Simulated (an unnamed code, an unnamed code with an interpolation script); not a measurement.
# G0W0 band structure of PbI2 (P6_3mc)

G0W0 gives levels on a mesh alone; what do the bands of PbI2 (P6_3mc) look like between the points?

Method: LDA, Wannier functions and G0W0, plane waves, PAW, in the unnamed code.

### Step 1. Set-up

The structure is hexagonal, space group P6_3mc (No. 186). Conventional cell: a = 4.557 Å, b = 4.557 Å, c = 13.958 Å, α = 90.00°, β = 90.00°, γ = 120.00°. Pb has 6 I at 3.22 Å nearest. Nearest to I lie 3 Pb at 3.22 Å. I has 3 Pb at 3.22 Å nearest. Farther neighbours and most contacts between anions are not listed.

The cell and positions come from the Crystallography Open Database and are kept as given unless a step says otherwise. This is not the form that PbI2 usually takes at ambient conditions. Spin-orbit coupling is left out unless a step names it.

### Step 2. LDA bands

Levels along a band path, at the cheap level, show where the edges lie and whether the meshes to come will hold them.

This step: DFT, LDA, plane waves, PAW; PAW set soft_1.

Input file input.yaml:

```yaml
crystal:
  lattice:
    - [4.557, 0.0, 0.0]
    - [-2.2785, 3.946477765, 0.0]
    - [0.0, 0.0, 13.958]
  atoms:
    - { symbol: Pb, position: [0.3333333333, 0.6666666667, 0.0] }
    - { symbol: Pb, position: [0.6666666667, 0.3333333333, 0.5] }
    - { symbol: I, position: [0.3333333333, 0.6666666667, 0.367] }
    - { symbol: I, position: [0.6666666667, 0.3333333333, 0.867] }
    - { symbol: I, position: [0.0, 0.0, 0.633] }
    - { symbol: I, position: [0.0, 0.0, 0.133] }
kpoints:
  mp_grid: { grid: [6, 6, 2] }
  band_path:
    path:
      - [[0.0, 0.0, 0.0], [0.5, 0.0, 0.0], [0.33333333, 0.33333333, 0.0], [0.0, 0.0, 0.0], [0.0, 0.0, 0.5], [0.5, 0.0, 0.5], [0.33333333, 0.33333333, 0.5], [0.0, 0.0, 0.5]]
      - [[0.5, 0.0, 0.5], [0.5, 0.0, 0.0]]
      - [[0.33333333, 0.33333333, 0.5], [0.33333333, 0.33333333, 0.0]]
    npoints: 10
hamiltonian:
  xc: lda
  pseudopotentials: { kind: paw, paw: { folder: soft_1 }, xc_functional: pbe }
scf:
  occupations: { method: fermi_dirac, width: 0.02 }
  n_extra_bands: 133
output:
  eigenvalues: true
  forces: true
  stress: true
  fatbands: true
  write_density: true
  write_potential: true
  elf: true
  volumetric_format: npy
```

Run with:

```sh
$ dft run input.yaml --threads 3 --pin off --max-ram 92160MiB --backend cuda --events-out ev --progress --plain --runs-dir out --devices 1 --max-vram 13GiB
```

Numbers of over 12 decimals in the logs are rounded to 6 here.

The program printed:

```text
scf.n_extra_bands = 133 over 48 filled bands (N_el = 96.0): the run solves 181 bands
GPUs: using 1 of 1 available (devices: 1).
Engine: dft, x86_64-unknown-linux-gnu
Pseudopotentials: kind: paw
Pseudopotential: Pb, paw, valence charge 14, recommended cutoff 420 eV (normal), soft_1/Pb.paw
Pseudopotential: I, paw, valence charge 17, recommended cutoff 420 eV (normal), soft_1/I.paw
Functional definition: SPW92
  exchange = slater_x
  correlation = pw_c
device memory: the entry about to start is reckoned to put 6.8 GiB on a device that reports 31.1 GiB free (of which the cap on the GPU budget leaves the run 13.0 GiB)
GPU FFT provider: cuFFT
GPU libraries: cuBLAS 13.8.2, cuFFT 12.4.0, cuSOLVER 12.3.4
Crystal: 6 atoms, lattice volume = 251.022 Å³
Basis set: ecut = 420 eV, 4937 PW (Γ)
Bands: 181, of which v1, the nominal top of the filled ones, is band 48 counted from 1 (47 counted from 0)
Symmetry: 12 space group operations
Space group: P63mc (ITA 186), of the structure as read, at distance tolerance 6.3e-5 Å
k-points: 14 of 72
Non-local potential: Pb, projectors of the file, l = 0: 2, l = 1: 2, l = 2: 2, l = 3: 1
Non-local potential: I, projectors of the file, l = 0: 2, l = 1: 2, l = 2: 2, l = 3: 1
PAW form: soft (Blöchl's): semilocal exchange-correlation on the pseudo side does not see the compensation charge
PAW frozen core: Pb, regenerated for the run's functional, and the local potential with it (the file was generated under x = pbe(κ = 0.804, μ = 0.219515), c = pbe(β = 0.066725))
PAW frozen core: I, regenerated for the run's functional, and the local potential with it (the file was generated under x = pbe(κ = 0.804, μ = 0.219515), c = pbe(β = 0.066725))
PAW one-centre angular grid: Pb, 590 points (default); XC on 64 Gauss nodes
PAW one-centre angular grid: I, 590 points (default); XC on 64 Gauss nodes
Initial density: superposition of atomic densities (chi_scale 0.1, normalization cell, long waves kept (reshape's long-wave potential 0.06 eV rms))
Initial wavefunctions: pseudopotential atomic-orbital guess
GPU buffer pool allocated for 98304 grid points (all kernels)
GPU transforms: local potential and band sums: pruned to the plane-wave sphere, on 30×32×96
Functional: x = slater, c = lda
SCF iter   1: F=—  HF=-52635.618545 eV  |F-HF|=—  |Δ(HF+E_count)|=         —  Δρ=1.15e-2  dr2=5.52e-1  ethr=3.10e-3  ⟨swp⟩=6.0  Hψ=12956  notcnv=0  defer=1182
preconditioner: auto → Resta (q_TF=auto, 2.324 Å⁻¹)  ε∞=1.4  [insulator: Δε(μ)=1.963 eV  Ē_g=29.020 eV  σ=0.020 eV  W_gap=1.00  n_scr=52 (ndim 8)  ℏωp=17.5 eV  f_vac=0.092  D(μ)=0.00/eV (n_scr^D=0)  ε∞_Penn≈1.4]
SCF iter   2: F=—  HF=-52635.521693 eV  |F-HF|=—  |Δ(HF+E_count)|=   9.69e-2  Δρ=5.75e-3  dr2=1.44e-1  ethr=5.75e-4  ⟨swp⟩=2.0  Hψ=3016  notcnv=0  defer=1772
SCF iter   3: F=—  HF=-52635.505976 eV  |F-HF|=—  |Δ(HF+E_count)|=   1.57e-2  Δρ=3.17e-3  dr2=1.98e-2  ethr=1.50e-4  ⟨swp⟩=2.0  Hψ=1006  notcnv=0  defer=1772
SCF iter   4: F=—  HF=-52635.509341 eV  |F-HF|=—  |Δ(HF+E_count)|=   3.37e-3  Δρ=9.16e-4  dr2=1.59e-3  ethr=2.07e-5  ⟨swp⟩=2.0  Hψ=2446  notcnv=0  defer=1772
SCF iter   5: F=—  HF=-52635.509760 eV  |F-HF|=—  |Δ(HF+E_count)|=   4.19e-4  Δρ=1.81e-4  dr2=5.50e-5  ethr=1.66e-6  ⟨swp⟩=2.0  Hψ=998  notcnv=0  defer=1772
SCF iter   6: F=—  HF=-52635.509878 eV  |F-HF|=—  |Δ(HF+E_count)|=   1.18e-4  Δρ=2.65e-5  dr2=2.90e-6  ethr=5.73e-8  ⟨swp⟩=2.1  Hψ=1024  notcnv=0  defer=1772
SCF iter   7: F=—  HF=-52635.509877 eV  |F-HF|=—  |Δ(HF+E_count)|=   3.28e-7  Δρ=9.04e-6  dr2=4.25e-7  ethr=3.02e-9  ⟨swp⟩=2.2  Hψ=1467  notcnv=0  defer=1772
SCF iter   8: F=-52635.509877 eV  HF=-52635.509877 eV  |F-HF|=1.17e-9  |Δ(HF+E_count)|=   5.40e-8  Δρ=3.24e-6  dr2=2.75e-8  ethr=1.04e-10  ⟨swp⟩=21.9  Hψ=27817  notcnv=0
SCF 1 converged in 8 iterations: F = -52635.509877 eV  dr2 = 2.75e-8
[...]
device memory: the entry about to start is reckoned to put 6.2 GiB on a device that reports 28.2 GiB free (of which the cap on the GPU budget leaves the run 13.0 GiB)
NSCF: frozen V_eff on 93 k-points
SCF converged after 8 iterations
Free energy (F): -52635.509877 eV
Harris-Foulkes:  -52635.509877 eV  (|F-HF|=1.17e-9)
Internal energy: -52635.509877 eV  (E = F + TS)
E sigma→0 (E₀):  -52635.509877 eV
Fermi energy:    5.976613 eV
--- Per-component energies (eV) ---
  E_band       = -1759.252932
  E_kinetic    = 1221.845113
  E_local      = -11652.861760  (includes V_loc(G=0)·N_el)
  E_nonlocal   = 1102.402069
  E_hartree    = 5075.301776
  E_xc         = -839.438763
  E_vxc        = -723.323257  (∫ρ·V_xc dr)
  E_paw        = -38680.076774  (= ΣΔE_a)
  E_vpaw       = -1857.902871  (= ΣTr[D̂ρ^β])
  E_aug_tail   = -0.009816  (compensation charges beyond the density's cutoff)
  E_ewald      = -8865.641237
  E_core_change = 2.969514  (= ΣΔE_core)
  E_smearing   = -0.000000  (= −TS)
  E_closure    = 0.000000  (closes the sum)
  Σ components = -52635.509877   (vs F -52635.509877, Δ=0.00e0)
--- Forces (eV/Å), atoms counted from 1 ---
  atom   1  Pb     0.00000000    -0.00000000     0.00071274
  atom   2  Pb     0.00000000     0.00000000     0.00071274
  atom   3  I      0.00000000     0.00000000     0.10535010
  atom   4  I      0.00000000    -0.00000000     0.10535010
  atom   5  I     -0.00000000    -0.00000000    -0.10604261
  atom   6  I     -0.00000000     0.00000000    -0.10604261
  max |Σ_I F_I| component: 4.05e-5 eV/Å
--- Stress (GPa, compression-positive) ---
       -1.183053       0.000000      -0.000000
        0.000000      -1.183053      -0.000000
       -0.000000      -0.000000      -1.102656
  P = ⅓ Tr σ = -1.1563 GPa (-11.563 kbar)
--- Band table (eV; the first three rows and the last of 14) ---
  k-point 0: bands = [... 44 lower, 4.2173, 4.2212, 4.2212, 4.9589, 6.9943, 7.2451, 8.0497, 8.0497, ... 129 higher]
  k-point 1: bands = [... 44 lower, 4.1531, 4.1531, 4.6668, 4.6668, 7.1205, 7.1205, 8.0986, 8.0986, ... 129 higher]
  k-point 2: bands = [... 44 lower, 4.2786, 4.3378, 4.6215, 4.7855, 7.4713, 7.7714, 8.1701, 8.2778, ... 129 higher]
  k-point 13: bands = [... 44 lower, 3.7871, 3.7871, 4.5513, 4.5513, 8.5733, 8.5733, 8.6325, 8.6325, ... 129 higher]
```

The job ended after 19 s (1 × NVIDIA H100 80GB HBM3 (shared by 6 runs) with 3 threads of AMD EPYC 7R13 (Zen 3), shared host; peak memory 1.3 GiB).

This step gave:

```
pressure             : -1.156 GPa
filled bands         : 48
gap                  : 2.035 eV
valence top at       : Γ
conduction bottom at : Γ
least direct gap     : 2.035 eV
```

The gap is direct, at Γ.

Electronic bands along the path, in eV, zero at the top of the highest nominally filled band:

```
    point  band 45  band 46  band 47  band 48  band 49  band 50  band 51  band 52
        Γ    -0.74    -0.74    -0.74     0.00     2.04     2.29     3.09     3.09
  halfway    -0.76    -0.69    -0.50    -0.19     2.52     3.05     3.47     3.69
        M    -1.05    -0.90    -0.77    -0.68     2.71     3.15     3.57     3.87
  halfway    -0.96    -0.89    -0.48    -0.46     3.27     3.38     3.60     3.63
        K    -1.38    -0.76    -0.27    -0.27     3.20     3.52     3.52     4.17
  halfway    -1.04    -0.72    -0.44    -0.14     3.13     3.18     3.28     3.68
        Γ    -0.74    -0.74    -0.74     0.00     2.04     2.29     3.09     3.09
  halfway    -0.76    -0.76    -0.57    -0.08     2.07     2.25     3.11     3.11
        A    -0.81    -0.81    -0.29    -0.29     2.16     2.16     3.14     3.14
  halfway    -0.83    -0.83    -0.40    -0.40     2.83     2.83     3.58     3.58
        L    -0.94    -0.94    -0.58    -0.58     2.86     2.86     3.80     3.80
  halfway    -1.07    -1.07    -0.39    -0.39     3.25     3.25     3.74     3.74
        H    -1.17    -1.17    -0.41    -0.41     3.61     3.61     3.67     3.67
  halfway    -0.74    -0.74    -0.29    -0.29     3.05     3.05     3.51     3.51
        A    -0.81    -0.81    -0.29    -0.29     2.16     2.16     3.14     3.14
jump to L    -0.94    -0.94    -0.58    -0.58     2.86     2.86     3.80     3.80
  halfway    -1.08    -0.82    -0.80    -0.56     2.74     3.04     3.64     3.93
        M    -1.05    -0.90    -0.77    -0.68     2.71     3.15     3.57     3.87
jump to H    -1.17    -1.17    -0.41    -0.41     3.61     3.61     3.67     3.67
  halfway    -1.28    -0.88    -0.33    -0.33     3.34     3.56     3.56     4.02
        K    -1.38    -0.76    -0.27    -0.27     3.20     3.52     3.52     4.17
```

ELF in the ac plane at fractional y = 0.333, with atoms of Pb and I within 0.2 Å of it. It is the smooth field of the valence electrons, not physical close to the nuclei.

Values, 24 rows by 14 columns, each cell a mean:
```
0.17 0.22 0.26 0.24 0.19 0.17 0.28 0.45 0.59 0.63 0.61 0.50 0.32 0.18
0.23 0.13 0.13 0.13 0.20 0.42 0.65 0.68 0.60 0.55 0.57 0.66 0.67 0.51
0.47 0.16 0.06 0.12 0.38 0.68 0.68 0.50 0.30 0.33 0.30 0.43 0.65 0.72
0.55 0.19 0.04 0.12 0.45 0.72 0.70 0.52 0.32 0.34 0.31 0.46 0.66 0.74
0.33 0.09 0.02 0.05 0.25 0.57 0.73 0.72 0.65 0.60 0.63 0.71 0.74 0.64
0.06 0.04 0.04 0.03 0.05 0.13 0.34 0.53 0.65 0.69 0.67 0.57 0.39 0.19
0.19 0.31 0.38 0.34 0.22 0.09 0.05 0.06 0.11 0.15 0.13 0.07 0.05 0.08
0.57 0.67 0.71 0.69 0.61 0.41 0.17 0.05 0.02 0.01 0.02 0.04 0.14 0.34
0.66 0.73 0.74 0.74 0.69 0.53 0.25 0.09 0.05 0.05 0.05 0.08 0.21 0.44
0.52 0.65 0.70 0.68 0.57 0.35 0.19 0.18 0.24 0.27 0.25 0.20 0.18 0.29
0.23 0.33 0.41 0.36 0.25 0.20 0.28 0.39 0.42 0.39 0.41 0.42 0.32 0.22
0.14 0.09 0.08 0.08 0.12 0.25 0.41 0.40 0.13 0.04 0.08 0.34 0.43 0.30
0.14 0.13 0.15 0.14 0.14 0.23 0.38 0.42 0.23 0.13 0.18 0.39 0.41 0.27
0.31 0.47 0.54 0.50 0.36 0.23 0.23 0.33 0.41 0.42 0.42 0.35 0.25 0.20
0.60 0.70 0.72 0.71 0.63 0.43 0.21 0.14 0.15 0.17 0.16 0.13 0.17 0.35
0.66 0.72 0.74 0.73 0.67 0.53 0.28 0.10 0.04 0.03 0.03 0.07 0.21 0.46
0.44 0.52 0.55 0.53 0.47 0.33 0.17 0.06 0.02 0.01 0.01 0.03 0.12 0.27
0.08 0.10 0.11 0.10 0.08 0.06 0.03 0.01 0.01 0.00 0.00 0.01 0.02 0.05
0.17 0.21 0.23 0.22 0.18 0.12 0.05 0.02 0.01 0.00 0.01 0.02 0.05 0.10
0.56 0.64 0.67 0.66 0.59 0.44 0.22 0.07 0.02 0.01 0.01 0.06 0.18 0.37
0.65 0.71 0.73 0.73 0.68 0.55 0.31 0.11 0.02 0.01 0.02 0.08 0.26 0.48
0.50 0.57 0.60 0.58 0.52 0.40 0.22 0.08 0.02 0.01 0.02 0.07 0.19 0.35
0.22 0.27 0.29 0.28 0.23 0.16 0.09 0.04 0.02 0.02 0.02 0.03 0.08 0.14
0.18 0.23 0.26 0.24 0.20 0.13 0.08 0.08 0.12 0.16 0.14 0.09 0.07 0.10
```
Columns run along a (4.6 Å), rows up along c (14.0 Å). Atoms in or near the plane, at fractional coordinates: Pb at (0.67, 0.50), I at (0.67, 0.87).

Electrostatic potential energy in the ac plane at fractional y = 0.333, with atoms of Pb and I within 0.2 Å of it. With pseudopotentials it is smooth inside the atoms' cores, unlike the true potential.

Ten even steps from '0' (-34 eV) to '9' (11 eV), each cell a mean:
```
98888999999999
99999986323589
99999851254048
99999851364048
99999986323589
99999999999999
99999999999999
99999999999999
98889999999999
99999998888899
99999975212478
99999850000037
99999861000048
99999987544689
99889999989999
99889999999999
99999999999999
99999999999999
99999999999999
99999999999999
98889999999999
98889999999999
98889999999999
88888999999999
```
Columns run along a (4.6 Å; values clipped at the 3rd and 97th percentile), rows up along c (14.0 Å). Atoms in or near the plane, at fractional coordinates: Pb at (0.67, 0.50), I at (0.67, 0.87).

### Step 3. Wannier functions (I:5p Pb:6p) on 12×12×4

Localised functions give a small Hamiltonian that interpolates between mesh points at no cost.

This step: maximally localised Wannier functions, LDA, plane waves, PAW; PAW set soft_1.

input.yaml, the sections that differ from step 2:

```yaml
kpoints:
  mp_grid: { grid: [6, 6, 2] }
scf:
  occupations: { method: fixed }
  n_extra_bands: 133
output:
  wannier:
    kmesh: [12, 12, 4]
    projections: [{ species: I, l: p, shell: 5 }, { species: Pb, l: p, shell: 6 }]
    minimise: true
    write_hr: true
    seedname: w
    conv_tol: 1.0e-06
    max_iter: 20000
    stability_check: false
    disentanglement:
      window: [1.47, 11.09]
      frozen_window: [1.47, 8.09]
      conv_tol: 1.0e-08
# crystal, hamiltonian: as in step 2
```

The program printed:

```text
[...]
GPUs: using 1 of 1 available (devices: 1).
[...]
GPU FFT provider: cuFFT
GPU libraries: cuBLAS 13.8.2, cuFFT 12.4.0, cuSOLVER 12.3.4
Crystal: 6 atoms, lattice volume = 251.022 Å³
Basis set: ecut = 420 eV, 4937 PW (Γ)
Bands: 181, of which v1, the nominal top of the filled ones, is band 48 counted from 1 (47 counted from 0)
Symmetry: 12 space group operations
[...]
k-points: 14 of 72
[...]
GPU buffer pool allocated for 98304 grid points (all kernels)
[...]
SCF iter   1: F=—  HF=-52635.618907 eV  |F-HF|=—  |Δ(HF+E_count)|=         —  Δρ=1.15e-2  dr2=5.57e-1  ethr=3.10e-3  ⟨swp⟩=5.0  Hψ=8699  notcnv=0  defer=1825
[...]
SCF iter   8: F=-52635.509877 eV  HF=-52635.509877 eV  |F-HF|=1.37e-8  |Δ(HF+E_count)|=   5.98e-8  Δρ=3.04e-6  dr2=1.88e-8  ethr=1.04e-10  ⟨swp⟩=15.8  Hψ=26066  notcnv=0
SCF 1 converged in 8 iterations: F = -52635.509877 eV  dr2 = 1.88e-8
[...]
NSCF: frozen V_eff on 14 k-points
the band table was solved once the SCF had ended and its energy, with any forces and stress, was formed, with the checks that follow a solve (8883 applications of the Hamiltonian). They found nothing against the state; the energy, forces and stress were not computed again (output.eigenvalues in the input reference)
[...]
the Wannier pass solved 60 of the 576 points of its mesh, and has the states at the others by symmetry: states obtained by the crystal's operations at points that were solved too leave a residual of 4.91e-13 eV (read by the count's bands and the next), within 4.76e-6 eV
SCF converged after 8 iterations
Free energy (F): -52635.509877 eV
[...]
Internal energy: -52635.509877 eV  (E = F + TS)
E sigma→0 (E₀):  -52635.509877 eV
Fermi energy:    4.958920 eV
[...]
--- Band table (eV; the first three rows and the last of 14) ---
  k-point 0: bands = [... 44 lower, 4.2173, 4.2212, 4.2212, 4.9589, 6.9943, 7.2451, 8.0497, 8.0497, ... 129 higher]
  k-point 1: bands = [... 44 lower, 4.1531, 4.1531, 4.6668, 4.6668, 7.1205, 7.1205, 8.0986, 8.0986, ... 129 higher]
  k-point 2: bands = [... 44 lower, 4.2786, 4.3378, 4.6215, 4.7855, 7.4713, 7.7714, 8.1701, 8.2778, ... 129 higher]
  k-point 13: bands = [... 44 lower, 3.7871, 3.7871, 4.5513, 4.5513, 8.5733, 8.5733, 8.6325, 8.6325, ... 129 higher]
Wannier search: line search 1 of at most 20000: gauge-dependent spread (as the search counts it) 0.9179909 Å², largest recent change 2.8e-1 Å² against conv_tol 1.0e-6 Å², 0 stops escaped
```

The job ended after 60 s (1 × NVIDIA H100 80GB HBM3 (shared by 6 runs) with 3 threads; peak memory 3.3 GiB).

Numbers from this step:

```yaml
gauge_invariant_spread: 53.29 Å²
diagonal_spread: 0.03771 Å²
off_diagonal_spread: 0.6261 Å²
total_spread: 53.96 Å²
least_projectability: 0.6426
localisation_steps: 44
disentanglement_steps: 77
r_m_s_interpolation_error: 4.95e-5 eV
r_m_s_error_near_the_gap: 5.55e-5 eV
```

Near the gap the model misses directly solved bands by 0.1 meV r.m.s. and by 1 meV at most in the window tested. This tests the starting bands, not the corrections carried with them.

Wannier functions, by row:

```
function  x (Å)   y (Å)  z (Å)  spread (Å²)  nearest atom  distance (Å)
       1      0   2.631  5.068        2.533            I3         0.055
       2      0   2.654  5.114        2.446            I3         0.025
       3      0   2.608  5.114        2.446            I3         0.025
       4  2.278   1.315  12.05        2.533            I4         0.055
       5  2.278   1.292  12.09        2.446            I4         0.025
       6  2.278   1.339  12.09        2.446            I4         0.025
       7      0       0   8.88        2.505            I5         0.044
       8      0  -0.028  8.846        2.445            I5          0.03
       9      0   0.028  8.846        2.445            I5          0.03
      10      0       0  1.901        2.505            I6         0.044
      11      0   0.028  1.867        2.445            I6          0.03
      12      0  -0.028  1.867        2.445            I6          0.03
      13      0   2.631  0.015         3.98           Pb1         0.015
      14      0   2.634  0.001         4.09           Pb1         0.003
      15      0   2.628  0.001        4.089           Pb1         0.003
      16  2.278   1.315  6.994         3.98           Pb2         0.015
      17  2.278   1.312   6.98         4.09           Pb2         0.003
      18  2.278   1.319   6.98        4.089           Pb2         0.003
```

Frozen up to 3.14 eV; above it the model need not follow the bands. The electronic bands at the labelled points (eV, zero at the valence-band top):

```
    point  band 45  band 46  band 47  band 48  band 49  band 50  band 51  band 52
        Γ    -0.74    -0.74    -0.74     0.00     2.04     2.29     3.09     3.09
  halfway    -0.76    -0.69    -0.50    -0.19     2.52     3.05     3.47     3.69
        M    -1.05    -0.90    -0.77    -0.68     2.71     3.15     3.57     3.88
  halfway    -0.96    -0.89    -0.48    -0.46     3.27     3.38     3.60     3.63
        K    -1.38    -0.76    -0.27    -0.27     3.20     3.52     3.52     4.17
  halfway    -1.04    -0.72    -0.44    -0.14     3.13     3.18     3.28     3.68
        Γ    -0.74    -0.74    -0.74     0.00     2.04     2.29     3.09     3.09
  halfway    -0.76    -0.76    -0.57    -0.08     2.07     2.25     3.11     3.11
        A    -0.81    -0.81    -0.29    -0.29     2.16     2.16     3.14     3.14
  halfway    -0.83    -0.83    -0.40    -0.40     2.83     2.83     3.58     3.58
        L    -0.94    -0.94    -0.58    -0.58     2.86     2.86     3.80     3.80
  halfway    -1.07    -1.07    -0.39    -0.39     3.25     3.25     3.75     3.75
        H    -1.17    -1.17    -0.41    -0.41     3.61     3.61     3.67     3.67
  halfway    -0.74    -0.74    -0.29    -0.29     3.05     3.05     3.51     3.51
        A    -0.81    -0.81    -0.29    -0.29     2.16     2.16     3.14     3.14
jump to L    -0.94    -0.94    -0.58    -0.58     2.86     2.86     3.80     3.80
  halfway    -1.08    -0.82    -0.80    -0.56     2.74     3.04     3.64     3.96
        M    -1.05    -0.90    -0.77    -0.68     2.71     3.15     3.57     3.88
jump to H    -1.17    -1.17    -0.41    -0.41     3.61     3.61     3.67     3.67
  halfway    -1.28    -0.88    -0.33    -0.33     3.34     3.56     3.56     4.02
        K    -1.38    -0.76    -0.27    -0.27     3.20     3.52     3.52     4.17
```

The same for Kohn-Sham, solved directly:

```
point  band 45  band 46  band 47  band 48  band 49  band 50  band 51  band 52
    Γ    -0.74    -0.74    -0.74     0.00     2.04     2.29     3.09     3.09
    M    -1.05    -0.90    -0.77    -0.68     2.71     3.15     3.57     3.87
    K    -1.38    -0.76    -0.27    -0.27     3.20     3.52     3.52     4.17
    Γ    -0.74    -0.74    -0.74     0.00     2.04     2.29     3.09     3.09
    A    -0.81    -0.81    -0.29    -0.29     2.16     2.16     3.14     3.14
    L    -0.94    -0.94    -0.58    -0.58     2.86     2.86     3.80     3.80
    H    -1.17    -1.17    -0.41    -0.41     3.61     3.61     3.67     3.67
    A    -0.81    -0.81    -0.29    -0.29     2.16     2.16     3.14     3.14
    L    -0.94    -0.94    -0.58    -0.58     2.86     2.86     3.80     3.80
    M    -1.05    -0.90    -0.77    -0.68     2.71     3.15     3.57     3.87
    H    -1.17    -1.17    -0.41    -0.41     3.61     3.61     3.67     3.67
    K    -1.38    -0.76    -0.27    -0.27     3.20     3.52     3.52     4.17
```

[end of part 1 of 2]

[Paths, hosts, dates, memory and timing lines, banners, echoed tables and standing remarks are left out of the program output.]

[Logs are printed without paths, hosts, clocks, repeated set-up lines and the standing remarks that a program may print on its own settings, such as how far it seeks lower states.]

[Runs of the session that timed out or met a known fault of the program may be left out.]

[Hosts, paths, dates, database ids (printed as entryN), source tags and the programs' standing remarks are cut or masked in the printed files.]
